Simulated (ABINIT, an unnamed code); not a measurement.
# Iridium: heat capacity C_V against temperature, fitted and tested on a withheld row

The database entry behind the starting cell differs from later determinations by our own check (0.1 to 0.3 % short, probably kX units), so it need not match the best structure at ambient conditions.

System: Iridium, 1 Ir in the cell, space group Fm-3m. Cell as run: a = 2.737, b = 2.737, c = 2.737 Å, angles 60.0, 60.0, 60.0°, 1 atoms.

Method: DFT PBE, scalar-relativistic, plane waves, PseudoDojo norm-conserving pseudopotentials (ABINIT 10.8.3). Settings shared by all rows: cutoff 30 Ha, 16×16×16 k-mesh, nonlocal form Legendre, Gaussian occupations, smearing width 0.01 Ha, 4×4×4 q-mesh, DOS mesh 20×20×20. The base run prints -0.87 GPa, mostly the error of a finite basis; the relaxation, with a smoothed and higher cutoff, had brought the cell to rest. These are harmonic frequencies at zero temperature: anharmonic shifts and linewidths and thermal expansion are left out. Spin-orbit coupling is left out, which can matter for the heavy elements here. Electron-phonon sums were run after this but are left out, since no second program bore their λ out within 30 %; a λ that a log prints is not taken as a result. The cutoff lies under the value recommended for these files.

Harmonic thermodynamic functions per atom, summed over the density of states scaled to three modes an atom; melting is ignored.

Results; the value marked ? is withheld:

```csv
temperature (K),heat capacity C_V (J/mol-atom/K)
0,0.00
50,8.34
100,18.13
200,22.94
300,24.03
400,24.42
500,?
600,24.71
700,24.77
800,24.81
900,24.84
1000,24.86
```

Fit the rows given and predict the heat capacity C_V at temperature = 500 K.

**Law.** At high temperature the harmonic heat capacity approaches 3R as C_V = 3R (1 − Θ²/20T² + b/T⁴), a parabola in 1/T², with Θ the second-moment Debye temperature. Only rows above 0.85 × 3R are used. In symbols, C_V = c0 + c1 w + c2 w², w = 10⁴/T², with heat capacity C_V in J/mol-atom/K.

**Fit.** Least squares on 8 rows gives c0 = 24.9422, c1 = -8.4076 and c2 = 1.6002.

```
temperature (K)         w  computed     fit  computed − fit
            200      0.25     22.94  22.940           0.000
            300   0.11111     24.03  24.028           0.002
            400    0.0625     24.42  24.423          -0.003
            600  0.027778     24.71  24.710           0.000
            700  0.020408     24.77  24.771          -0.001
            800  0.015625     24.81  24.811          -0.001
            900  0.012346     24.84  24.839           0.001
           1000      0.01     24.86  24.858           0.002
```

The intercept, 24.94, stands against 3R = 24.94 J/(mol K). From the linear term, Θ = √(−20 × 10⁴ c1 / c0) = 260 K.

**Prediction.** At temperature = 500 K, w = 0.04, so the law predicts 24.608 J/mol-atom/K. The computed value is 24.61 J/mol-atom/K, within one unit of its last digit of the prediction. The row lies between fitted rows, so this is an interpolation. The miss is of the size of the rounding of the printed values.

Wall times in the study that this comes from, which may hold more runs than are used here (ABINIT, PBE, Ir, 1 atom, k-mesh 16×16×16, cutoff 30 Ha), on shared hosts:

| run | q-mesh | hardware | wall time |
| --- | --- | --- | --- |
| single point | – | 16 MPI ranks of Arm Neoverse V1 | 7 s |
| phonons by linear response | 4×4×4 | 16 MPI ranks of Arm Neoverse V1 | 29 min |
| phonon density of states | 4×4×4 | 1 thread of Arm Neoverse V1 | 0.68 s |

Each time is that of one step. Some steps read the files of earlier runs, which need not all be listed here.

[Host names and launcher messages were left out of these logs when they were recorded.]

[Logs are printed without paths, hosts, clocks, repeated set-up lines and the standing remarks that a program may print on its own settings, such as how far it seeks lower states.]

[Hosts, paths, dates, database ids (printed as entryN), source tags and the programs' standing remarks are cut or masked in the printed files.]
